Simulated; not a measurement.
# Angle-resolved view of trilayer T-CdBr2

How far below the vacuum do the levels of trilayer T-CdBr2 lie, and where along the normal do they sit?

Main program and level: unnamed code; DFT, PBEsol, plane-wave PAW, default files, scalar-relativistic, in the first sound run; inputs show where later runs differ.

The database entry behind the starting cell has ideal inner coordinates that were not refined, so it need not match the best structure at ambient conditions.

## 1. Set-up

Symmetry: R-3m, No. 166, trigonal system. The conventional cell has a = 3.950 Å, b = 3.950 Å, c = 18.670 Å, α = 90.00°, β = 90.00°, γ = 120.00°. Nearest to Cd lie 6 Br at 2.76 Å. Br has 3 Cd at 2.76 Å nearest. Farther neighbours and most contacts between anions are not listed.

## 2. The crystal that the slab is cut from

The crystal itself, as given and without relaxation, is the reference for what the surface changes.

Contents of input.yaml:

```yaml
crystal:
  lattice:
    - [1.975, 1.1402667816, 6.2233333333]
    - [-1.975, 1.1402667816, 6.2233333333]
    - [0.0, -2.2805335633, 6.2233333333]
  atoms:
    - { symbol: Cd, position: [0.0, 0.0, 0.0] }
    - { symbol: Br, position: [0.75, 0.75, 0.75] }
    - { symbol: Br, position: [0.25, 0.25, 0.25] }
kpoints:
  mp_grid: { grid: [8, 8, 8] }
scf:
  occupations: { method: fermi_dirac, width: 0.02 }
  n_extra_bands: 4
hamiltonian:
  xc: pbesol
  pseudopotentials: { kind: paw }
output:
  forces: true
  stress: true
```

On the command line:

```sh
> dft run input.yaml --threads 4 --pin off --max-ram 12288MiB --backend cpu --events-out ev --progress --plain --runs-dir out
```

Numbers of over 12 decimals in the logs are rounded to 6 here.

The log of the run:

```text
basis.fft_grid_basis auto: the FFT boxes are laid along the combinations [[1, 0, -1], [0, 1, -1], [0, 0, 1]] of the cell's own vectors, 3.950, 3.950 and 6.628 Å long. The dense box has 27×27×45 points. Along the cell's own vectors, as sized, it would have 45×45×45, 2.78 times as many. Of the 12 symmetry operations that the crystal satisfies within crystal.symmetry.tolerance (time reversal apart; of a slab, those that [...]
scf.n_extra_bands = 4 over 17 filled bands (N_el = 34.0): the run solves 21 bands
Engine: dft, aarch64-unknown-linux-gnu
Pseudopotentials: kind: paw
Pseudopotential: Cd, paw, valence charge 20, recommended cutoff 420 eV (normal), Cd.paw
Pseudopotential: Br, paw, valence charge 7, recommended cutoff 420 eV (normal), Br.paw
Functional definition: PBEsol
  exchange = pbesol_x
  correlation = pbesol_c
Crystal: 3 atoms, lattice volume = 84.091 Å³
Basis set: ecut = 420 eV, 1671 PW (Γ), FFT grids on a1−a3, a2−a3, a3, exchange–correlation on 54×54×90 points (8 copies of the dense FFT grid, shifted against one another)
Bands: 21, of which v1, the nominal top of the filled ones, is band 17 counted from 1 (16 counted from 0)
Symmetry: 12 space group operations
Space group: R-3m (ITA 166), of the structure as read, at distance tolerance 4.4e-5 Å
k-points: 65 of 512
Non-local potential: Cd, projectors of the file, l = 0: 3, l = 1: 2, l = 2: 2, l = 3: 1
Non-local potential: Br, projectors of the file, l = 0: 2, l = 1: 2, l = 2: 2
PAW form: soft (Blöchl's): semilocal exchange-correlation on the pseudo side does not see the compensation charge
PAW frozen core: Cd, regenerated for the run's functional, and the local potential with it (the file was generated under x = pbe(κ = 0.804, μ = 0.219515), c = pbe(β = 0.066725))
PAW frozen core: Br, regenerated for the run's functional, and the local potential with it (the file was generated under x = pbe(κ = 0.804, μ = 0.219515), c = pbe(β = 0.066725))
PAW one-centre angular grid: Cd, 590 points (default); XC on 64 Gauss nodes
PAW one-centre angular grid: Br, 110 points (default); XC on 64 Gauss nodes
Initial density: superposition of atomic densities (neutral atoms: chi_scale 0, normalization atom), corrected by the library's trained network
Initial wavefunctions: pseudopotential atomic-orbital guess
Functional: x = pbesol(κ = 0.804, μ = 0.123457), c = pbesol(β = 0.046)
SCF iter   1: F=—  HF=-13659.574075 eV  |F-HF|=—  |Δ(HF+E_count)|=         —  Δρ=3.59e-3  dr2=1.19e-2  ethr=1.77e-3  ⟨swp⟩=6.4  Hψ=6750  notcnv=0
preconditioner: auto → Resta (q_TF=auto, 2.346 Å⁻¹)  ε∞=4.0  [insulator: Δε(μ)=2.713 eV  Ē_g=12.015 eV  σ=0.020 eV  W_gap=1.00  n_scr=22 (ndim 8)  ℏωp=20.6 eV  f_vac=0.079  D(μ)=0.00/eV (n_scr^D=0)  ε∞_Penn≈4.0]
SCF iter   2: F=—  HF=-13659.571657 eV  |F-HF|=—  |Δ(HF+E_count)|=   2.42e-3  Δρ=1.43e-3  dr2=2.41e-3  ethr=3.50e-5  ⟨swp⟩=2.1  Hψ=2902  notcnv=0
SCF iter   3: F=—  HF=-13659.571278 eV  |F-HF|=—  |Δ(HF+E_count)|=   3.79e-4  Δρ=4.25e-4  dr2=1.26e-4  ethr=7.08e-6  ⟨swp⟩=2.1  Hψ=1880  notcnv=0
SCF iter   4: F=—  HF=-13659.571301 eV  |F-HF|=—  |Δ(HF+E_count)|=   2.26e-5  Δρ=1.57e-4  dr2=1.58e-5  ethr=3.69e-7  ⟨swp⟩=2.8  Hψ=2559  notcnv=0
SCF iter   5: F=—  HF=-13659.571321 eV  |F-HF|=—  |Δ(HF+E_count)|=   2.08e-5  Δρ=2.42e-5  dr2=6.89e-7  ethr=4.66e-8  ⟨swp⟩=2.4  Hψ=2019  notcnv=0
SCF iter   6: F=-13659.571322 eV  HF=-13659.571322 eV  |F-HF|=6.91e-9  |Δ(HF+E_count)|=   6.57e-7  Δρ=7.36e-6  dr2=7.14e-8  ethr=2.94e-10  ⟨swp⟩=5.0  Hψ=5432  notcnv=0
SCF 1 converged in 6 iterations: F = -13659.571322 eV  dr2 = 7.14e-8
  greatest PAW one-centre occupation: 1.000 electrons in one spin orbital (limit 2), on the Cd atom at site 0 (counted from 0), in its partial waves of l = 0
SCF converged after 6 iterations
Free energy (F): -13659.571322 eV
Harris-Foulkes:  -13659.571322 eV  (|F-HF|=6.91e-9)
Internal energy: -13659.571322 eV  (E = F + TS)
E sigma→0 (E₀):  -13659.571322 eV
Fermi energy:    5.910753 eV
--- Per-component energies (eV) ---
  E_band       = -559.563682
  E_kinetic    = 771.342552
  E_local      = -5131.855725  (includes V_loc(G=0)·N_el)
  E_nonlocal   = 179.446275
  E_hartree    = 2307.243999
  E_xc         = -697.540816
  E_vxc        = -427.487116  (∫ρ·V_xc dr)
  E_paw        = -8421.268019  (= ΣΔE_a)
  E_vpaw       = -565.503214  (= ΣTr[D̂ρ^β])
  E_aug_tail   = 0.000012  (compensation charges beyond the density's cutoff)
  E_ewald      = -2667.466100
  E_core_change = 0.526500  (= ΣΔE_core)
  E_smearing   = -0.000000  (= −TS)
  E_closure    = 0.000000  (closes the sum)
  Σ components = -13659.571322   (vs F -13659.571322, Δ=0.00e0)
--- Forces (eV/Å), atoms counted from 1 ---
  atom   1  Cd     0.00000000    -0.00000000     0.00000000
  atom   2  Br    -0.00000000     0.00000000    -0.01193590
  atom   3  Br     0.00000000    -0.00000000     0.01193590
  max |Σ_I F_I| component: 1.85e-17 eV/Å
--- Stress (GPa, compression-positive) ---
        0.595277       0.000000       0.000000
        0.000000       0.595277      -0.000000
        0.000000      -0.000000       0.668360
  P = ⅓ Tr σ = 0.6196 GPa (6.196 kbar)
```

Run time: 1.6 s. Hardware: 4 threads of Arm Neoverse V1, shared host; peak memory 0.41 GiB.

Reading the cycles: dr2 is the Hartree energy of the density residual (eV), the measure of convergence; HF is the Harris–Foulkes estimate of the energy, which meets the free energy F at convergence.

This step gave:

| Property | Result |
| --- | --- |
| free energy | -13659.5713 eV |
| Fermi energy | 5.911 eV |
| gap by band count | 2.740 eV |
| symmetry operations | 12 |
| pressure | 0.6196 GPa |

The run ends at a pressure of 0.62 GPa, with forces up to 0.012 eV/Å.

## 3. Relaxing the atoms

System of this step: CdBr2. The cell holds 9 atoms: 6 Br and 3 Cd. Cell: a = 3.950 Å, b = 3.950 Å, c = 30.558 Å, α = 90.0°, β = 90.0°, γ = 120.0°. It derives from CdBr2. How the cell was made: sheets cut from a layered crystal; 3 sheets. Regions: L1, 1 atom (1 Br); L2, 1 atom (1 Cd); L3, 1 atom (1 Br); mid, 1 atom (1 Cd); rest, 5 atoms (4 Br and 1 Cd). Vacuum lies along c.

Levels and vacuum steps follow bond lengths, so the atoms are relaxed first. A dispersion term is on, which sets the spacing of the sheets.

Contents of input.yaml:

```yaml
crystal:
  lattice:
    - [3.95, 0.0, 0.0]
    - [-1.975, 3.420800345, 0.0]
    - [0.0, 0.0, 30.5583333332]
  atoms:
    - { symbol: Br, position: [0.666666667, 0.333333333, 0.754567767] }
    - { symbol: Cd, position: [0.0, 0.0, 0.703654213] }
    - { symbol: Br, position: [0.333333333, 0.666666667, 0.65274066] }
    - { symbol: Br, position: [0.0, 0.0, 0.550913553] }
    - { symbol: Cd, position: [0.333333333, 0.666666667, 0.5] }
    - { symbol: Br, position: [0.666666667, 0.333333333, 0.449086447] }
    - { symbol: Br, position: [0.333333333, 0.666666667, 0.34725934] }
    - { symbol: Cd, position: [0.666666667, 0.333333333, 0.296345787] }
    - { symbol: Br, position: [0.0, 0.0, 0.245432233] }
kpoints:
  mp_grid: { grid: [6, 6, 1] }
scf:
  occupations: { method: fermi_dirac, width: 0.02 }
  n_extra_bands: 9
hamiltonian:
  xc: pbesol
  pseudopotentials: { kind: paw }
  dispersion: d3bj
output:
  forces: true
  write_potential: true
  volumetric_format: []
relax:
  f_tol: 0.03
  max_steps: 45
```

The log of the run:

```text
[...]
Crystal: 9 atoms, lattice volume = 412.909 Å³
Basis set: ecut = 420 eV, 8179 PW (Γ), exchange–correlation on 54×54×432 points (8 copies of the dense FFT grid, shifted against one another)
Bands: 60, of which v1, the nominal top of the filled ones, is band 51 counted from 1 (50 counted from 0)
Symmetry: 12 space group operations
[...]
k-points: 7 of 36
[...]
SCF iter   1: F=—  HF=-40980.671110 eV  |F-HF|=—  |Δ(HF+E_count)|=         —  Δρ=2.81e-3  dr2=3.80e-2  ethr=1.77e-3  ⟨swp⟩=15.0  Hψ=2346  notcnv=0
[...]
SCF iter   6: F=-40980.665439 eV  HF=-40980.665439 eV  |F-HF|=1.12e-7  |Δ(HF+E_count)|=   2.74e-6  Δρ=6.11e-6  dr2=1.84e-7  ethr=2.17e-9  ⟨swp⟩=9.0  Hψ=3359  notcnv=0
SCF 1 converged in 6 iterations: F = -40980.665439 eV  dr2 = 1.84e-7
[...]
relax step   1: F+E_penalty+E_count = -40980.66543869 eV  Δ(F+E_penalty+E_count) = +0.000e0 eV  max|allowed force component| = 4.241e-2 eV/Å  Δτ_max = 0.0000 Å  (6 SCF iters, dr2 threshold 2.25e-5 eV, accepted)
[...]
iter 1 solved again at ethr=7.64e-5 eV; its pass at ethr=3.10e-3 eV (dr2=7.79e-2 eV) is discarded
[...]
SCF iter   7: F=-40980.676277 eV  HF=-40980.676277 eV  |F-HF|=5.29e-8  |Δ(HF+E_count)|=   7.51e-8  Δρ=2.35e-6  dr2=7.83e-8  ethr=9.80e-11  ⟨swp⟩=8.3  Hψ=3249  notcnv=0
SCF 2 converged in 7 iterations: F = -40980.676277 eV  dr2 = 7.83e-8
relax step   2: F+E_penalty+E_count = -40980.67627737 eV  Δ(F+E_penalty+E_count) = -1.084e-2 eV  max|allowed force component| = 7.032e-2 eV/Å  Δτ_max = 0.1950 Å  (7 SCF iters, accepted)
SCF iter   1: F=—  HF=-40980.676544 eV  |F-HF|=—  |Δ(HF+E_count)|=         —  Δρ=3.54e-4  dr2=7.84e-4  ethr=5.33e-6  ⟨swp⟩=4.3  Hψ=1123  notcnv=0  defer=19
[...]
SCF iter   5: F=-40980.676590 eV  HF=-40980.676590 eV  |F-HF|=3.90e-8  |Δ(HF+E_count)|=   9.37e-9  Δρ=4.06e-6  dr2=7.46e-8  ethr=9.80e-11  ⟨swp⟩=9.0  Hψ=3370  notcnv=0
SCF 3 converged in 5 iterations: F = -40980.676590 eV  dr2 = 7.46e-8
relax step   3: F+E_penalty+E_count = -40980.67659046 eV  Δ(F+E_penalty+E_count) = -3.131e-4 eV  max|allowed force component| = 5.681e-2 eV/Å  Δτ_max = 0.0199 Å  (5 SCF iters, accepted)
[...]
relax step   4: F+E_penalty+E_count = -40980.67759916 eV  Δ(F+E_penalty+E_count) = -1.009e-3 eV  max|allowed force component| = 1.752e-3 eV/Å  Δτ_max = 0.0250 Å  (4 SCF iters, dr2 threshold 2.11e-6 eV, accepted)
[...]
SCF iter   2: F=-40980.677599 eV  HF=-40980.677599 eV  |F-HF|=6.09e-8  |Δ(HF+E_count)|=   1.03e-5  Δρ=4.97e-6  dr2=6.93e-8  ethr=9.80e-11  ⟨swp⟩=8.0  Hψ=3271  notcnv=0
SCF 5 converged in 2 iterations: F = -40980.677599 eV  dr2 = 6.93e-8
relax step   5: F+E_penalty+E_count = -40980.67759926 eV  Δ(F+E_penalty+E_count) = -1.076e-7 eV  max|allowed force component| = 1.893e-3 eV/Å  Δτ_max = 0.0000 Å  (2 SCF iters, accepted)
NSCF: frozen V_eff on 7 k-points
the band table was solved once a step of the walk had ended and its energy, with any forces and stress, was formed, with the checks that follow a solve (2180 applications of the Hamiltonian). They found nothing against the state; the energy, forces and stress were not computed again (output.eigenvalues in the input reference)
SCF converged after 2 iterations
Free energy (F): -40980.677599 eV
[...]
Internal energy: -40980.677599 eV  (E = F + TS)
E sigma→0 (E₀):  -40980.677599 eV
Fermi energy:    1.467436 eV
[...]
--- Forces (eV/Å), atoms counted from 1 ---
  atom   1  Br    -0.00000000     0.00000000     0.00020233
  atom   2  Cd    -0.00000000     0.00000000    -0.00189337
  atom   3  Br     0.00000000    -0.00000000     0.00022507
  atom   4  Br    -0.00000000     0.00000000    -0.00094755
  atom   5  Cd     0.00000000     0.00000000     0.00000000
  atom   6  Br     0.00000000    -0.00000000     0.00094755
  atom   7  Br     0.00000000     0.00000000    -0.00022507
  atom   8  Cd    -0.00000000    -0.00000000     0.00189337
  atom   9  Br    -0.00000000    -0.00000000    -0.00020233
  max |Σ_I F_I| component: 7.42e-17 eV/Å
--- Band table (eV; the first three rows and the last of 7) ---
  k-point 0: bands = [... 47 lower, -0.0891, -0.0891, -0.0449, -0.0449, 2.9068, 3.3935, 3.9670, 5.1358, ... 5 higher]
  k-point 1: bands = [... 47 lower, -0.2331, -0.1450, -0.1225, -0.0507, 3.7990, 4.0235, 4.2813, 5.9023, ... 5 higher]
  k-point 2: bands = [... 47 lower, -0.3435, -0.1952, -0.0931, -0.0847, 3.8560, 4.0473, 4.2271, 5.7203, ... 5 higher]
  k-point 6: bands = [... 47 lower, -0.5939, -0.5099, -0.4389, -0.4389, 4.4254, 4.4254, 4.4426, 6.9472, ... 5 higher]
--- Relaxed structure (5 steps of the walk, 5 accepted, 0 SCFs on fresh bases) ---
  F+E_penalty+E_count = -40980.67759926 eV   max|allowed force component| = 1.893e-3 eV/Å
  atoms:
    - { symbol: Br, position: [0.666667, 0.333333, 0.748602] }
    - { symbol: Cd, position: [-3.4245792326748993e-18, 0, 0.697673] }
    - { symbol: Br, position: [0.333333, 0.666667, 0.647062] }
    - { symbol: Br, position: [-1.984482149026391e-19, 0, 0.550567] }
    - { symbol: Cd, position: [0.333333, 0.666667, 0.500000] }
    - { symbol: Br, position: [0.666667, 0.333333, 0.449433] }
    - { symbol: Br, position: [0.333333, 0.666667, 0.352938] }
    - { symbol: Cd, position: [0.666667, 0.333333, 0.302327] }
    - { symbol: Br, position: [3.4158827699850534e-18, 0, 0.251398] }
```

Elapsed: 12 s, on 4 threads; peak memory 0.91 GiB; 44 s of CPU time.

The steps of the relaxation:

```csv
step,energy less that of the first step (eV),largest force component (eV/Å)
1,0.0000,0.0424
2,-0.0108,0.0703
3,-0.0112,0.0568
4,-0.0122,0.0018
5,-0.0122,0.0019
```

The run keeps the 12 symmetry operations that it works with, so distortions that break them were not tested.

The atoms that moved most (Å):

```csv
atom,dx,dy,dz,length
Cd2,0.000,0.000,-0.183,0.183
Cd8,0.000,0.000,0.183,0.183
Br1,0.000,0.000,-0.182,0.182
Br9,0.000,0.000,0.182,0.182
Br3,0.000,0.000,-0.174,0.174
Br7,0.000,0.000,0.174,0.174
Br4,0.000,0.000,-0.011,0.011
Br6,0.000,0.000,0.011,0.011
```

The relaxed structure:

```cif
data_structure
_symmetry_space_group_name_H-M 'P 1'
_symmetry_Int_Tables_number 1
_cell_length_a 3.9500
_cell_length_b 3.9500
_cell_length_c 30.5583
_cell_angle_alpha 90.000
_cell_angle_beta 90.000
_cell_angle_gamma 120.000
_cell_volume 412.91
loop_
_atom_site_label
_atom_site_type_symbol
_atom_site_fract_x
_atom_site_fract_y
_atom_site_fract_z
_atom_site_occupancy
Br1 Br 0.66667 0.33333 0.74860 1
Cd2 Cd 0.00000 0.00000 0.69767 1
Br3 Br 0.33333 0.66667 0.64706 1
Br4 Br 0.00000 0.00000 0.55057 1
Cd5 Cd 0.33333 0.66667 0.50000 1
Br6 Br 0.66667 0.33333 0.44943 1
Br7 Br 0.33333 0.66667 0.35294 1
Cd8 Cd 0.66667 0.33333 0.30233 1
Br9 Br 0.00000 0.00000 0.25140 1
```

Numbers from this step:

```
free energy                                                         : -40980.6776 eV
Fermi energy                                                        : 1.467 eV
gap on the k-mesh                                                   : 2.920 eV
ionisation potential, upper face                                    : 7.101 eV
upper vacuum level less the lowest empty level (Kohn–Sham affinity) : 4.180 eV
ionisation potential, lower face                                    : 7.101 eV
```

The relaxation ends 1.4 meV an atom lower, with a largest force component of 0.0019 eV/Å.

[end of part 1 of 3]

[Logs are printed without paths, hosts, clocks, repeated set-up lines and the standing remarks that a program may print on its own settings, such as how far it seeks lower states.]

[Hosts, paths, dates, database ids (printed as entryN), source tags and the programs' standing remarks are cut or masked in the printed files.]

[Maps of the electrostatic potential energy from the program leave out the sawtooth potential of an applied field or a dipole correction, so their vacuum need not be flat; work functions include it.]
